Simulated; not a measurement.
# Nb (Im-3m) as a conductor: channels at the Fermi level

Wanted: the ballistic conductance of Nb (Im-3m) along low-index directions, as a figure of merit for narrow wires.

Calculated with an electronic-structure code; plane-wave DFT, PBE, fully relativistic PAW files, spin-orbit coupling; ballistic transport by layer matching (Landauer), zero bias.

Most raw output is cut from this account.

### Step 1. Set-up

Symmetry: Im-3m, No. 229, cubic system. The conventional cell has a = 3.328 Å, b = 3.328 Å, c = 3.328 Å, α = 90.00°, β = 90.00°, γ = 90.00°. Nb has 8 Nb at 2.88 Å nearest.

### Step 2. The bulk crystal

A single point of the primitive cell comes first: the pressure and the density of states show where the cell and the Fermi level stand.

The input, input.yaml:

```yaml
crystal:
  lattice:
    - [-1.66395, 1.66395, 1.66395]
    - [1.66395, -1.66395, 1.66395]
    - [1.66395, 1.66395, -1.66395]
  atoms:
    - { symbol: Nb, position: [0.0, 0.0, 0.0] }
hamiltonian:
  xc: pbe
  pseudopotentials: { kind: paw_fr }
scf:
  occupations: { method: fermi_dirac, width: 0.1 }
magnetization:
  noncollinear: true
  spin_orbit: true
kpoints:
  mp_grid: { grid: [17, 17, 17] }
output:
  dos: { projected: false, e_range: [-8, 6], de: 0.05 }
  forces: true
  stress: true
```

Command:

```bash
$ dft run input.yaml --threads 2 --pin off --max-ram 4096MiB --backend cpu --events-out ev --progress --plain --runs-dir out
```

Run time: 4.1 s. Hardware: 2 threads of Intel Xeon Platinum 8488C (Sapphire Rapids), shared host; peak memory 0.47 GiB; 7.9 s of CPU time.

This step gave:

```
free energy             : -4553.3065 eV
energy at zero smearing : -4553.2810 eV
Fermi energy            : 17.33 eV
pressure                : -2.466 GPa
```

The density of states has structure finer than the step of the table below, so its rows give means over 0.5 eV, whole bins alone (the curve runs from -8 to 3.7 eV). Peaks (eV: height): -2.55: 1.53, -1.35: 2.83, -0.25: 2.68, 3.20: 1.78.

Cut short of the highest computed levels, where the bands run out. Density of states against energy, zero at the Fermi level; means over each step:

energy (eV), density of states (states/eV a cell) and a bar:
```
     -6.5       0.00 
     -6.0       0.00 
     -5.5       0.04 #
     -5.0       0.08 #
     -4.5       0.12 ##
     -4.0       0.17 ###
     -3.5       0.66 ###########
     -3.0       1.14 ####################
     -2.5       1.48 ##########################
     -2.0       0.74 #############
     -1.5       1.71 ##############################
     -1.0       1.44 #########################
     -0.5       1.44 #########################
      0.0       1.73 ##############################
      0.5       0.62 ###########
      1.0       0.46 ########
      1.5       0.57 ##########
      2.0       0.94 ################
      2.5       1.18 ####################
      3.0       1.45 #########################
```

The pressure of -2.5 GPa shows that this functional would shrink the cell, by an amount that the stiffness sets; the lattice is kept as given.

### Step 3. Current along the normal of (100)

The cell is set up so that its first two vectors span the (100) plane. A perfect crystal passes every channel, so the count of right-moving states at the Fermi level is the result. The mesh across the current, 22×22, is finer than the density's, because channels open and close sharply across the zone. Energies from -0.27 to 0.27 eV in steps of 0.036 eV cover the slope of the Fermi function at 300 K, so the program can form a conductance.

System of this step: Nb. The structure is cubic, space group Im-3m (No. 229). The conventional cell has a = 3.328 Å, b = 3.328 Å, c = 3.328 Å, α = 90.00°, β = 90.00°, γ = 90.00°. Nearest to Nb lie 8 Nb at 2.88 Å. built on the (1 0 0) plane.

input.yaml, the sections that differ from step 2:

```yaml
crystal:
  lattice:
    - [3.3279, 0.0, 0.0]
    - [0.0, 3.3279, 0.0]
    - [0.0, 0.0, 3.3279]
  atoms:
    - { symbol: Nb, position: [0.0, 0.0, 0.0] }
    - { symbol: Nb, position: [0.5, 0.5, 0.5] }
kpoints:
  mp_grid: { grid: [12, 12, 12] }
output:
  transmission:
    leads: [[0, 0]]
    kmesh: [22, 22]
    e_range: [-0.27, 0.27]
    de: 0.036
# hamiltonian, scf, magnetization: as in step 2
```

The job ended after 5.5 min (2 threads; peak memory 0.6 GiB).

This step gave:

| Quantity | Value |
| --- | --- |
| free energy | -9106.6140 eV |
| energy at zero smearing | -9106.5646 eV |
| cell area | 11.07 Å² |
| ballistic conductance of the lead | 1.87e15 S/m² |
| estimated errors of the lead's conductance | 0, 3.4, 2.2 % (band edges, k-mesh, distance from neutral) |
| lead conductance per cell | 2.674 G₀ |

Both spins together. The open channels, zone mean, lead by energy, zero at the Fermi level:

| energy (eV) | open channels, zone mean, lead |
| --- | --- |
| -0.270 | 6.38 |
| -0.234 | 6.38 |
| -0.198 | 6.38 |
| -0.162 | 6.28 |
| -0.126 | 6.11 |
| -0.090 | 5.75 |
| -0.054 | 5.65 |
| -0.018 | 5.42 |
| 0.018 | 5.25 |
| 0.054 | 5.10 |
| 0.090 | 4.97 |
| 0.126 | 4.66 |
| 0.162 | 4.44 |
| 0.198 | 4.29 |
| 0.234 | 4.14 |
| 0.270 | 3.89 |

Open channels over k1 and k2. At -0.0180 eV from the Fermi level (the log's summary may quote the solved energy on the other side of it), spin spinor.

Values, 12 rows by 16 columns, each cell a mean:
```
 4.0  4.0  4.0  4.7  4.7  5.0  6.9  8.0  8.0  8.0  6.3  4.6  5.3  4.2  4.0  4.0
 5.1  4.0  3.3  2.5  3.9  5.9  6.9  9.3  9.8  8.8  6.4  5.4  3.6  2.5  3.6  4.0
 8.0  5.1  3.5  2.8  2.1  3.0  5.5  8.4  8.9  7.8  4.7  2.5  2.2  3.0  4.0  5.1
 4.6  5.0  5.8  4.0  2.4  3.5  4.7  5.9  6.0  5.7  4.2  3.1  2.4  4.9  5.8  4.7
 7.8  7.3  7.4  7.2  5.1  5.2  5.4  4.0  3.5  4.6  5.3  4.9  5.8  7.4  7.4  7.3
 8.0  8.0  9.6 10.0  7.5  6.0  4.2  2.0  2.0  2.0  5.3  6.0  8.5 10.0  9.1  8.0
 8.0  8.0  8.9  9.1  6.5  5.9  5.0  2.5  2.0  3.0  5.6  5.7  7.6  9.1  8.6  8.0
 6.2  5.9  6.2  5.3  3.4  4.1  5.0  5.7  5.6  5.8  4.5  3.9  3.5  6.0  6.2  5.7
 5.7  4.7  4.8  2.8  2.0  2.6  4.7  6.6  7.1  6.2  4.1  2.2  2.0  3.5  4.9  4.6
 7.3  4.5  2.8  2.7  2.9  4.8  6.6  9.5 10.0  8.9  5.9  4.1  3.0  2.6  3.4  4.5
 4.0  4.0  3.9  3.7  4.7  5.8  6.9  8.5  8.7  8.3  6.3  5.4  4.6  3.5  4.0  4.0
 4.0  4.0  4.2  7.3  5.9  4.6  7.5  8.0  8.0  8.0  7.0  4.0  7.4  6.1  4.0  4.0
```
Columns: k1 (b1) from -0.5 to 0.455; rows upwards: k2 (b2) from -0.5 to 0.455.

Spin spinor, k parallel (0, 0); listed up to 1.5 Å⁻¹. Table of Im kz of the slowest decaying states by energy, zero at the Fermi level:

| energy (eV) | decay 1 (Å⁻¹) | decay 2 (Å⁻¹) | decay 3 (Å⁻¹) | decay 4 (Å⁻¹) |
| --- | --- | --- | --- | --- |
| -0.270 | 0.373 | 0.490 | 0.495 | 0.521 |
| -0.234 | 0.375 | 0.475 | 0.482 | 0.510 |
| -0.198 | 0.377 | 0.461 | 0.469 | 0.498 |
| -0.162 | 0.379 | 0.446 | 0.455 | 0.486 |
| -0.126 | 0.380 | 0.430 | 0.440 | 0.473 |
| -0.090 | 0.382 | 0.413 | 0.424 | 0.459 |
| -0.054 | 0.384 | 0.396 | 0.407 | 0.444 |
| -0.018 | 0.378 | 0.385 | 0.389 | 0.429 |
| 0.018 | 0.359 | 0.368 | 0.387 | 0.412 |
| 0.054 | 0.338 | 0.346 | 0.388 | 0.394 |
| 0.090 | 0.317 | 0.321 | 0.375 | 0.390 |
| 0.126 | 0.292 | 0.293 | 0.353 | 0.391 |
| 0.162 | 0.257 | 0.267 | 0.329 | 0.393 |
| 0.198 | 0.212 | 0.238 | 0.300 | 0.394 |
| 0.234 | 0.145 | 0.203 | 0.267 | 0.395 |
| 0.270 | 0.159 | 0.223 | 0.396 | 0.897 |

The program's largest error estimate for it is 3.4 %, from the k-mesh.

By hand: G/A = G0 N/A = 7.748×10⁻⁵ S × 2.674 / 11.07×10⁻²⁰ m² = 1.87×10¹⁵ S/m², with N the thermal mean of the channels per spin.

### Step 4. Current along the normal of (110)

The cell is set up so that its first two vectors span the (110) plane. A perfect crystal passes every channel, so the count of right-moving states at the Fermi level is the result.

This run holds the same structure in another cell (a 3.328 → 2.882 Å, b 3.328 → 2.882 Å, c 3.328 → 4.706 Å, γ 90.0 → 109.5°).

input.yaml, the sections that differ from step 3:

```yaml
crystal:
  lattice:
    - [2.8820459413, 0.0, 0.0]
    - [-0.9606819804, 2.7172189717, 0.0]
    - [0.0, 0.0, 4.7063613142]
  atoms:
    - { symbol: Nb, position: [0.0, 0.0, 0.0] }
    - { symbol: Nb, position: [0.5, 0.5, 0.5] }
kpoints:
  mp_grid: { grid: [14, 14, 9] }
output:
  transmission:
    leads: [[0, 0]]
    kmesh: [26, 26]
    e_range: [-0.27, 0.27]
    de: 0.036
# hamiltonian, scf, magnetization: as in step 3
```

Run time: 12 min. Hardware: 2 threads; peak memory 0.8 GiB.

This step gave:

* free energy: -9106.6113 eV
* energy at zero smearing: -9106.5601 eV
* cell area: 7.831 Å²
* ballistic conductance of the lead: 1.81e15 S/m²
* estimated errors of the lead's conductance: 0, 5.1, 2.2 % (band edges, k-mesh, distance from neutral)
* lead conductance per cell: 1.825 G₀

Both spins together. Table of open channels, zone mean, lead by energy, zero at the Fermi level:

| energy (eV) | open channels, zone mean, lead |
| --- | --- |
| -0.270 | 4.36 |
| -0.234 | 4.46 |
| -0.198 | 4.32 |
| -0.162 | 4.28 |
| -0.126 | 4.16 |
| -0.090 | 4.06 |
| -0.054 | 3.78 |
| -0.018 | 3.67 |
| 0.018 | 3.65 |
| 0.054 | 3.47 |
| 0.090 | 3.34 |
| 0.126 | 3.24 |
| 0.162 | 3.14 |
| 0.198 | 3.06 |
| 0.234 | 2.81 |
| 0.270 | 2.64 |

Open channels over k1 and k2. At -0.0180 eV from the Fermi level (the log's summary may quote the solved energy on the other side of it), spin spinor.

Ten even steps from '_' (0.00) to '@' (8.00):
```
++++++++++++::::++++++++++++++++++++##::::++++++++++
++++++++++++::::++__++++++++++++++####::::++++++++++
++++++++++++::::++__++++++++++++######::::::++++++++
++++++++++++::::++____++++++++++######::::::++++++++
++++++++++++::::++++____++++++++######::::::::::++++
::::::::::::::::::++____________::::::::::::::::::::
::::::::::::::::::++++__________::::::::::::::::::::
##++++++++++::::####@@######++####++++::::##########
++++______++++++####@@##############++::::########++
++++++++______++@@@@##################::::######++++
++++++++++______######################____++++++++++
++++++++++++____####################++____++++++++++
++++++++++++____######################____++++++++++
++++++++++++____++####################____++++++++++
++++++++++++____######################______++++++++
++++++######::::##################@@@@++______++++++
++++########::::++##############@@####++++++______++
############::::++++####++######@@####::::++++++++++
::::::::::::::::::::::__________++++::::::::::::::::
::::::::::::::::::::::____________++::::::::::::::::
++++++::::::::::######++++++++____++++::::++++++++++
++++++++++::::::######++++++++++____++::::++++++++++
++++++++++::::::######++++++++++++__++::::++++++++++
++++++++++++::::####++++++++++++++__++::::++++++++++
++++++++++++::::##++++++++++++++++++++::::++++++++++
++++++++++++::::##++++++++++++++++++##::::++++++++++
```
Columns: k1 (b1) from -0.5 to 0.462; rows upwards: k2 (b2) from -0.5 to 0.462.

Spin spinor, k parallel (0, 0); listed up to 1.5 Å⁻¹. Table of Im kz of the slowest decaying states by energy, zero at the Fermi level:

| energy (eV) | decay 1 (Å⁻¹) | decay 2 (Å⁻¹) | decay 3 (Å⁻¹) | decay 4 (Å⁻¹) |
| --- | --- | --- | --- | --- |
| -0.270 | 0.137 | 0.337 | 0.729 | 1.15 |
| -0.234 | 0.122 | 0.327 | 0.718 | 1.15 |
| -0.198 | 0.103 | 0.317 | 0.706 | 1.15 |
| -0.162 | 0.0790 | 0.306 | 0.694 | 1.14 |
| -0.126 | 0.0404 | 0.296 | 0.682 | 1.14 |
| -0.090 | 0.284 | 0.669 | 1.13 | - |
| -0.054 | 0.272 | 0.656 | 1.13 | - |
| -0.018 | 0.260 | 0.642 | 1.13 | - |
| 0.018 | 0.247 | 0.627 | 1.12 | - |
| 0.054 | 0.233 | 0.612 | 1.12 | - |
| 0.090 | 0.218 | 0.595 | 1.11 | - |
| 0.126 | 0.202 | 0.577 | 1.11 | - |
| 0.162 | 0.184 | 0.558 | 1.11 | - |
| 0.198 | 0.164 | 0.537 | 1.10 | - |
| 0.234 | 0.141 | 0.513 | 1.10 | - |
| 0.270 | 0.111 | 0.485 | 1.09 | - |

Slowest decay crystal 0 over k1 and k2. At -0.0180 eV from the Fermi level (the log's summary may quote the solved energy on the other side of it), spin spinor.

Ten even steps from '0' (0.000) to '9' (0.154):
```
00000000000000000000000000
00000000020000000000000000
00000000080000000000000000
00000000038000000000000000
00000000007800000000000000
00000000003997980000000000
00000000000684470000000000
00000000000000000000000000
00283000000000000000000000
00008730000000000000000000
00000896000000000007800000
00000098000000000004900000
00000074000000000004700000
00000094000000000008900000
00000087000000000006980000
00000000000000000000378000
00000000000000000000003820
00000000000000000000000000
00000000000744860000000000
00000000000897993000000000
00000000000000087000000000
00000000000000008300000000
00000000000000000800000000
00000000000000000200000000
00000000000000000000000000
00000000000000000000000000
```
Columns: k1 (b1) from -0.5 to 0.462; rows upwards: k2 (b2) from -0.5 to 0.462.

The ballistic conductance of the lead is 1.8e15 S/m², 3.5 % under the 1.9e15 S/m² of the last finished run, within the error estimates, leads' steps apart, of 3.4 and 5.1 %.

### Step 5. Current along the normal of (110), with changed settings

A repeat with a changed input, to see how far the result depends on it.

This step: plane-wave DFT, PBE, fully relativistic PAW files, spin-orbit coupling; ballistic transport by layer matching (Landauer), zero bias; changed: output.transmission.kmesh = [13, 13], output.transmission.e_range = [0, 2], output.transmission.de = 0.1.

Edit input.yaml of step 4 so:

```diff
@@ -19,6 +19,2 @@
 output:
-  transmission:
-    leads: [[0, 0]]
-    kmesh: [26, 26]
-    e_range: [-0.27, 0.27]
-    de: 0.036
+  transmission: { leads: [[0, 0]], kmesh: [13, 13], e_range: [0, 2], de: 0.1 }
```

It took 2.4 min on 2 threads; peak memory 0.8 GiB.

Residual by cycle:

cycle, log10 residual and a bar from the least value:
```
        1        0.4 ##############################
        2        0.1 #############################
        3       -2.5 #####################
        4       -3.7 #################
        5       -5.8 ##########
        6       -7.4 #####
        7       -9.1
```

The run finished with changed settings (output.transmission.kmesh = [13, 13], output.transmission.e_range = [0, 2] and output.transmission.de = 0.1); it serves as a test.

### Step 6. Summary of results

```
Sharvin conductance along the normal of (100) : 1.9e15 S/m²
Sharvin conductance along the normal of (110) : 1.8e15 S/m²
```

Nb (Im-3m) conducts ballistically at 1.8 to 1.9×10¹⁵ S/m², above copper's free-electron value, G0 k_F²/4π = 1.14×10¹⁵ S/m² for k_F = 1.36 Å⁻¹. The mean over these directions is 1.8×10¹⁵ S/m²; for a spherical Fermi surface 3/(4 G/A) would give ρλ = 4.1×10⁻¹⁶ Ω m², and narrow wires want a small ρλ. The best direction conducts 3.6 % more than the worst; with an error estimate of up to 5.1 % on each value, that isn't resolved. This Fermi surface has several sheets, so the spherical formula is a guide alone. A ballistic conductance counts channels; it says nothing of how often electrons scatter.

[Logs are printed without paths, hosts, clocks, repeated set-up lines and the standing remarks that a program may print on its own settings, such as how far it seeks lower states.]

[Hosts, paths, dates, database ids (printed as entryN), source tags and the programs' standing remarks are cut or masked in the printed files.]
